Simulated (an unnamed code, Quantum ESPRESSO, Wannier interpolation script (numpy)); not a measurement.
**InRh: spin Hall conductivity from Wannier functions**

How well does InRh turn a charge current into a spin current?

Calculated with the unnamed code; PBE, plane waves, spinors with spin–orbit coupling; Wannier interpolation.

## (1) Starting point

Symmetry: Pm-3m, No. 221, cubic system. Conventional cell: a = 3.196 Å, b = 3.196 Å, c = 3.196 Å, α = 90.00°, β = 90.00°, γ = 90.00°. In has 8 Rh at 2.77 Å nearest. Rh has 8 In at 2.77 Å nearest. Farther neighbours are not listed.

Coordinates:

```cif
data_structure
_symmetry_space_group_name_H-M 'P 1'
_symmetry_Int_Tables_number 1
_cell_length_a 3.1960
_cell_length_b 3.1960
_cell_length_c 3.1960
_cell_angle_alpha 90.000
_cell_angle_beta 90.000
_cell_angle_gamma 90.000
_cell_volume 32.65
loop_
_atom_site_label
_atom_site_type_symbol
_atom_site_fract_x
_atom_site_fract_y
_atom_site_fract_z
_atom_site_occupancy
In1 In 0.50000 0.50000 0.50000 1
Rh2 Rh 0.00000 0.00000 0.00000 1
```

The cell is taken from the Crystallography Open Database. 

## (2) SCF on spinors

A spin Hall current needs spin–orbit coupling here, so the states are spinors from the start. The run fixes the density and the energy scale for the windows of the Wannier step. A path through the zone is solved too, as a test for the model.

Contents of input.yaml:

```yaml
crystal:
  lattice:
    - [3.196, 0.0, 0.0]
    - [0.0, 3.196, 0.0]
    - [0.0, 0.0, 3.196]
  atoms:
    - { symbol: In, position: [0.5, 0.5, 0.5] }
    - { symbol: Rh, position: [0.0, 0.0, 0.0] }
kpoints:
  mp_grid: { grid: [7, 7, 7] }
  band_path:
    path:
      - [0.0, 0.0, 0.0]
      - [0.0, 0.5, 0.0]
      - [0.5, 0.5, 0.0]
      - [0.0, 0.0, 0.0]
      - [0.5, 0.5, 0.5]
      - [0.0, 0.5, 0.0]
    npoints: 15
scf:
  occupations: { method: fermi_dirac, width: 0.05 }
  n_extra_bands: 16
  max_iter: 120
  lower_state_search: "off"
hamiltonian:
  xc: pbe
  pseudopotentials: { kind: paw_fr, paw: { folder: soft_1 } }
magnetization:
  noncollinear: true
  spin_orbit: true
output:
  write_bands: true
  eigenvalues: true
checkpoint:
  write: ck
```

Command:

```bash
$ dft run input.yaml --threads 4 --pin off --max-ram 9216MiB --backend cpu --events-out ev --progress --plain --runs-dir out
```

Numbers of over 12 decimals in the logs are rounded to 6 here.

Log:

```text
scf.n_extra_bands = 16 over 30 filled bands (N_el = 30.0): the run solves 46 bands
Engine: dft, x86_64-unknown-linux-gnu
Pseudopotentials: kind: paw_fr
Pseudopotential: In, paw, valence charge 13, recommended cutoff 420 eV (normal), soft_1/In.paw
Pseudopotential: Rh, paw, valence charge 17, recommended cutoff 420 eV (normal), soft_1/Rh.paw
Functional definition: PBE
  parameter kappa = 0.804
  parameter beta = 0.066725
  exchange = pbe_x(kappa = kappa, mu = beta*pi^2/3)
  correlation = pbe_c(beta = beta)
non-collinear run that drives no moment, with spin-orbit: no starting moment large enough to seed its density (crystal.atoms[].spin), no starting occupations that ask for one, no magnetisation constraint and no magnetic field, so the semilocal B_xc is pinned to zero
Crystal: 2 atoms, lattice volume = 32.645 Å³
Basis set: ecut = 420 eV, 619 PW (Γ)
Bands: 46, of which v1, the nominal top of the filled ones, is band 30 counted from 1 (29 counted from 0)
Symmetry: 48 space group operations + 48 with time reversal
Magnetic group: BNS 221.93 (UNI 1595), of the structure as read, at distance tolerance 3.2e-5 Å
k-points: 20 of 343
Projection manifold: j_resolved (fully-relativistic pseudo-atomic orbitals)
Non-local potential: In, projectors of the file, resolved by j, l = 0: 2, l = 1: 4, l = 2: 4, l = 3: 2
Non-local potential: Rh, projectors of the file, resolved by j, l = 0: 3, l = 1: 4, l = 2: 4, l = 3: 2
PAW form: soft (Blöchl's): semilocal exchange-correlation on the pseudo side does not see the compensation charge
PAW one-centre angular grid: In, 590 points (default); XC on 64 Gauss nodes
PAW one-centre angular grid: Rh, 590 points (default); XC on 96 Gauss nodes
Initial density: superposition of atomic densities (chi_scale 0.1, normalization cell, long waves kept (reshape's long-wave potential 0.00 eV rms))
Initial wavefunctions: pseudopotential atomic-orbital guess
Functional: x = pbe(κ = 0.804, μ = 0.219515), c = pbe(β = 0.066725)
SCF iter   1: F=—  HF=-12006.128380 eV  |F-HF|=—  |Δ(HF+E_count)|=         —  Δρ=1.04e-1  dr2=4.23e0  dr2_m=0.00e0 (ungated)  ethr=3.10e-3  |M|=0.00e0 ∫|m|=0.00e0 μB  |m|>n=0.0e0 m-floor=0.0e0 τ_xc=0.0e0  β_m=0.30  ⟨swp⟩=6.3  Hψ=2149  notcnv=0  defer=72
preconditioner: auto → none  [insulator: Δε(μ)=0.183 eV  Ē_g=17.798 eV  σ=0.050 eV  W_gap=0.62  n_scr=6 (ndim 8)  ℏωp=30.5 eV  f_vac=0.000  D(μ)=1.24/eV (n_scr^D=6)  ε∞_Penn≈3.9]
SCF iter   2: F=—  HF=-12005.510365 eV  |F-HF|=—  |Δ(HF+E_count)|=   6.18e-1  Δρ=3.94e-2  dr2=7.10e-1  dr2_m=0.00e0 (ungated)  ethr=3.10e-3  |M|=0.00e0 ∫|m|=0.00e0 μB  |m|>n=0.0e0 m-floor=0.0e0 τ_xc=0.0e0  β_m=0.26  ⟨swp⟩=2.2  Hψ=901  notcnv=0  defer=178
SCF iter   3: F=—  HF=-12005.363888 eV  |F-HF|=—  |Δ(HF+E_count)|=   1.46e-1  Δρ=1.73e-2  dr2=5.23e-2  dr2_m=0.00e0 (ungated)  ethr=2.37e-3  |M|=0.00e0 ∫|m|=0.00e0 μB  |m|>n=0.0e0 m-floor=0.0e0 τ_xc=0.0e0  β_m=0.57  ⟨swp⟩=2.0  Hψ=586  notcnv=0  defer=182
SCF iter   4: F=—  HF=-12005.356276 eV  |F-HF|=—  |Δ(HF+E_count)|=   7.61e-3  Δρ=3.34e-3  dr2=5.81e-3  dr2_m=0.00e0 (ungated)  ethr=1.74e-4  |M|=0.00e0 ∫|m|=0.00e0 μB  |m|>n=0.0e0 m-floor=0.0e0 τ_xc=0.0e0  β_m=0.57  ⟨swp⟩=2.0  Hψ=565  notcnv=0  defer=182
SCF iter   5: F=—  HF=-12005.355058 eV  |F-HF|=—  |Δ(HF+E_count)|=   1.22e-3  Δρ=6.48e-4  dr2=6.70e-5  dr2_m=0.00e0 (ungated)  ethr=1.94e-5  |M|=0.00e0 ∫|m|=0.00e0 μB  |m|>n=0.0e0 m-floor=0.0e0 τ_xc=0.0e0  β_m=0.69  ⟨swp⟩=1.9  Hψ=419  notcnv=0  defer=182
SCF iter   6: F=—  HF=-12005.355042 eV  |F-HF|=—  |Δ(HF+E_count)|=   1.57e-5  Δρ=7.37e-5  dr2=1.34e-6  dr2_m=0.00e0 (ungated)  ethr=2.23e-7  |M|=0.00e0 ∫|m|=0.00e0 μB  |m|>n=0.0e0 m-floor=0.0e0 τ_xc=0.0e0  β_m=0.79  ⟨swp⟩=2.1  Hψ=661  notcnv=0  defer=182
SCF iter   7: F=—  HF=-12005.355042 eV  |F-HF|=—  |Δ(HF+E_count)|=  9.02e-10  Δρ=1.63e-5  dr2=1.54e-7  dr2_m=0.00e0 (ungated)  ethr=3.33e-10  |M|=0.00e0 ∫|m|=0.00e0 μB  |m|>n=0.0e0 m-floor=0.0e0 τ_xc=0.0e0  β_m=0.80  ⟨swp⟩=9.7  Hψ=2002  notcnv=0
SCF iter   8: F=-12005.355042 eV  HF=-12005.355042 eV  |F-HF|=1.51e-10  |Δ(HF+E_count)|=   4.01e-8  Δρ=1.05e-6  dr2=2.31e-10  dr2_m=0.00e0 (ungated)  ethr=3.33e-10  |M|=0.00e0 ∫|m|=0.00e0 μB  |m|>n=0.0e0 m-floor=0.0e0 τ_xc=0.0e0  ⟨swp⟩=2.1  Hψ=849  notcnv=0
SCF 1 converged in 8 iterations: F = -12005.355042 eV  dr2 = 2.31e-10
  greatest PAW one-centre occupation: 1.000 electrons in one spin orbital (limit 2), on the Rh atom at site 1 (counted from 0), in its partial waves of l = 0
NSCF: frozen V_eff on 76 k-points
SCF converged after 8 iterations
Magnetization: |M| = 0.0000 μB,  M = (+0.0000, +0.0000, +0.0000) μB
Absolute magnetization: 0.0000 μB (∫|m|)
  site 0: m = (+0.0000, +0.0000, +0.0000) μB, |m| = 0.0000 μB  (R = 1.14 Å)
  site 1: m = (+0.0000, +0.0000, +0.0000) μB, |m| = 0.0000 μB  (R = 1.14 Å)
Free energy (F): -12005.355042 eV
Harris-Foulkes:  -12005.355042 eV  (|F-HF|=1.51e-10)
Internal energy: -12005.342956 eV  (E = F + TS)
E sigma→0 (E₀):  -12005.348999 eV
Entropy (-TS):   -0.012086 eV (-6.043 meV/atom)
Fermi energy:    18.397045 eV
--- Per-component energies (eV) ---
  E_band       = -71.160204
  E_kinetic    = 760.820797
  E_local      = -2461.381323  (includes V_loc(G=0)·N_el)
  E_nonlocal   = 628.235819
  E_hartree    = 957.196837
  E_xc         = -345.351350
  E_vxc        = -343.685268  (∫ρ·V_xc dr)
  E_paw        = -7818.937767  (= ΣΔE_a)
  E_vpaw       = -569.544376  (= ΣTr[D̂ρ^β])
  E_aug_tail   = 0.000195  (compensation charges beyond the density's cutoff)
  E_ewald      = -3725.926164
  E_smearing   = -0.012086  (= −TS)
  E_closure    = -0.000000  (closes the sum)
  Σ components = -12005.355042   (vs F -12005.355042, Δ=0.00e0)
--- Band table (eV; the first three rows and the last of 20) ---
  k-point 0: bands = [... 26 lower, 16.9858, 16.9858, 17.2393, 17.2393, 22.3705, 22.3705, 23.1582, 23.1582, ... 12 higher]
  k-point 1: bands = [... 26 lower, 16.7713, 16.7713, 17.0954, 17.0954, 21.1809, 21.1809, 23.4343, 23.4343, ... 12 higher]
  k-point 2: bands = [... 26 lower, 16.1991, 16.1991, 17.0151, 17.0151, 19.0655, 19.0655, 25.2893, 25.2893, ... 12 higher]
  k-point 19: bands = [... 26 lower, 17.5878, 17.5878, 19.1600, 19.1600, 20.5147, 20.5147, 22.1533, 22.1533, ... 12 higher]
```

Elapsed: 3.5 s, on 4 threads of Intel Xeon Platinum 8375C at 2.90GHz (Ice Lake), shared host; peak memory 0.51 GiB; 12 s of CPU time.

In the SCF lines HF is the Harris–Foulkes energy and dr2 the Hartree energy of the density residual, in eV; the loop may stop once dr2 is under the threshold and the program's other checks hold. Hψ counts applications of the Hamiltonian.

This step gave:

```yaml
fermi_energy: 18.40 eV
```

The run, held to time reversal, converged; its Fermi energy lies at 18.40 eV on this program's zero.

## (3) Wannier functions

Hall sums need up to millions of k-points, far too many to solve directly. Wannier functions carry the Hamiltonian from a coarse mesh to any point. States in the frozen window are kept exactly on the mesh, and the wide outer window gives the s and p orbitals states to project on.

Trial orbitals: In 5s, In 5p, Rh 5s, Rh 5p and Rh 4d (26 spinor functions). The windows are counted from the Fermi energy of the run before: outer to 38.7 eV above it, frozen to 3.0 eV.

input.yaml, the sections that differ from step 2:

```yaml
kpoints:
  mp_grid: { grid: [7, 7, 7] }
checkpoint:
  read: ck
output:
  wannier:
    kmesh: [4, 4, 4]
    projections:
      - { species: In, l: s, shell: 5 }
      - { species: In, l: p, shell: 5 }
      - { species: Rh, l: s, shell: 5 }
      - { species: Rh, l: p, shell: 5 }
      - { species: Rh, l: d, shell: 4 }
    seedname: w
    disentanglement: { window: [7.71, 57.06], frozen_window: [7.71, 21.4] }
# crystal, scf, hamiltonian, magnetization: as in step 2
```

Log:

```text
Rh: the file doesn't list 5p, so it is added from the neutral free atom; the dataset's partial waves leave at most 1.2e-3 of an orbital's norm unspanned inside its sphere
[...]
Crystal: 2 atoms, lattice volume = 32.645 Å³
Basis set: ecut = 420 eV, 619 PW (Γ)
Bands: 46, of which v1, the nominal top of the filled ones, is band 30 counted from 1 (29 counted from 0)
Symmetry: 48 space group operations + 48 with time reversal
[...]
k-points: 20 of 343
Projection manifold: j_resolved (fully-relativistic pseudo-atomic orbitals)
[...]
Stability of the state it starts from, as read at its close in the noncollinear treatment: not read negative (Ritz values of 1 − χ₀K, real part plus size of imaginary part, from 0.95 to 1.1, by its mixing steps under the symmetry group of the SCF that read it)
[...]
iter 1 solved again at ethr=8.70e-7 eV; its pass at ethr=3.10e-3 eV (dr2=2.61e-4 eV) is discarded
SCF iter   1: F=—  HF=-12005.355042 eV  |F-HF|=—  |Δ(HF+E_count)|=         —  Δρ=1.06e-6  dr2=1.33e-10  dr2_m=0.00e0 (ungated)  ethr=8.70e-7  |M|=0.00e0 ∫|m|=0.00e0 μB  |m|>n=0.0e0 m-floor=0.0e0 τ_xc=0.0e0  β_m=0.30  ⟨swp⟩=3.9  Hψ=3307  notcnv=0  defer=2
eigensolver tolerance schedule: the retry pair's looser diagonalisation over-reported the residual by 1955461.27 of it (diagonalisation noise at an unbounded share of the residual, at the tolerance the schedule requests for it); recorded, not acted on — ethr = c·dr2/N_el stays at c = 1.0e-1
[...]
SCF iter   2: F=—  HF=-12005.355042 eV  |F-HF|=—  |Δ(HF+E_count)|=   1.93e-7  Δρ=7.37e-7  dr2=1.14e-10  dr2_m=0.00e0 (ungated)  ethr=1.00e-12  |M|=0.00e0 ∫|m|=0.00e0 μB  |m|>n=0.0e0 m-floor=0.0e0 τ_xc=0.0e0  β_m=0.37  ⟨swp⟩=7.6  Hψ=1828  notcnv=0
SCF iter   3: F=-12005.355042 eV  HF=-12005.355042 eV  |F-HF|=1.09e-11  |Δ(HF+E_count)|=  2.91e-11  Δρ=3.96e-7  dr2=3.69e-11  dr2_m=0.00e0 (ungated)  ethr=1.00e-12  |M|=0.00e0 ∫|m|=0.00e0 μB  |m|>n=0.0e0 m-floor=0.0e0 τ_xc=0.0e0  ⟨swp⟩=1.0  Hψ=1007  notcnv=0
SCF 1 converged in 3 iterations: F = -12005.355042 eV  dr2 = 3.69e-11
[...]
NSCF: frozen V_eff on 12 k-points
WARN: eigensolver did not converge (k=10): 2 band(s) unlocked after 20 sweeps at ethr=2.18e-12 eV (storage-precision floor; scheduled 1.00e-12 eV) (lowest unlocked band 44, counted from 0; max residual 9.78e-5 eV among the unlocked bands, 9.78e-5 eV over every band; other slots of this pass that fall short are told together in one closing line; warning suppressed until the next SCF loop or pass starts)
WARN: eigensolver did not converge in 2 slots of this pass, the one above among them; of largest residual over every band (k=11): 2 band(s) unlocked (lowest unlocked band 44, counted from 0; max residual 1.87e-2 eV among the unlocked bands, 1.87e-2 eV over every band); of lowest unlocked band (k=10): band 44
the Wannier pass solved 12 of the 64 points of its mesh, and has the states at the others by symmetry: states obtained by the crystal's operations at points that were solved too leave a residual of 3.93e-13 eV (read by the count's bands and the next), within 5.56e-6 eV
[...]
SCF converged after 3 iterations
Magnetization: |M| = 0.0000 μB,  M = (+0.0000, +0.0000, +0.0000) μB
Absolute magnetization: 0.0000 μB (∫|m|)
  site 0: m = (+0.0000, +0.0000, +0.0000) μB, |m| = 0.0000 μB  (R = 1.14 Å)
  site 1: m = (+0.0000, +0.0000, +0.0000) μB, |m| = 0.0000 μB  (R = 1.14 Å)
Free energy (F): -12005.355042 eV
[...]
Internal energy: -12005.342956 eV  (E = F + TS)
E sigma→0 (E₀):  -12005.348999 eV
Entropy (-TS):   -0.012086 eV (-6.043 meV/atom)
Fermi energy:    18.397040 eV
[...]
--- Band table (eV; the first three rows and the last of 20) ---
  k-point 0: bands = [... 26 lower, 16.9858, 16.9858, 17.2393, 17.2393, 22.3705, 22.3705, 23.1582, 23.1582, ... 12 higher]
  k-point 1: bands = [... 26 lower, 16.7713, 16.7713, 17.0954, 17.0954, 21.1809, 21.1809, 23.4343, 23.4343, ... 12 higher]
  k-point 2: bands = [... 26 lower, 16.1991, 16.1991, 17.0151, 17.0151, 19.0655, 19.0655, 25.2893, 25.2893, ... 12 higher]
  k-point 19: bands = [... 26 lower, 17.5878, 17.5878, 19.1600, 19.1600, 20.5147, 20.5147, 22.1533, 22.1533, ... 12 higher]
```

Elapsed: 6.7 s, on 4 threads; peak memory 0.6 GiB.

The run warns that some states missed the solver's threshold; the test on the path below shows whether that reached the model.

The run wrote the overlaps, projections and energies for the next step.

(Continued in part 2 of 2.)

[Logs and program files are shortened in this print: banners, set-up blocks, solver, clock and traceback lines can be left out without a mark of their own.]

[Logs are printed without paths, hosts, clocks, repeated set-up lines and the standing remarks that a program may print on its own settings, such as how far it seeks lower states.]

[Hosts, paths, dates, database ids (printed as entryN), source tags and the programs' standing remarks are cut or masked in the printed files.]

[Where a cell is said to come from a database of computed structures, the database is the Materials Project.]

[Lattice constants of own cells that a recipe calls measured were typed without a cited source.]

[This study's Quantum ESPRESSO runs used version 7.5.]
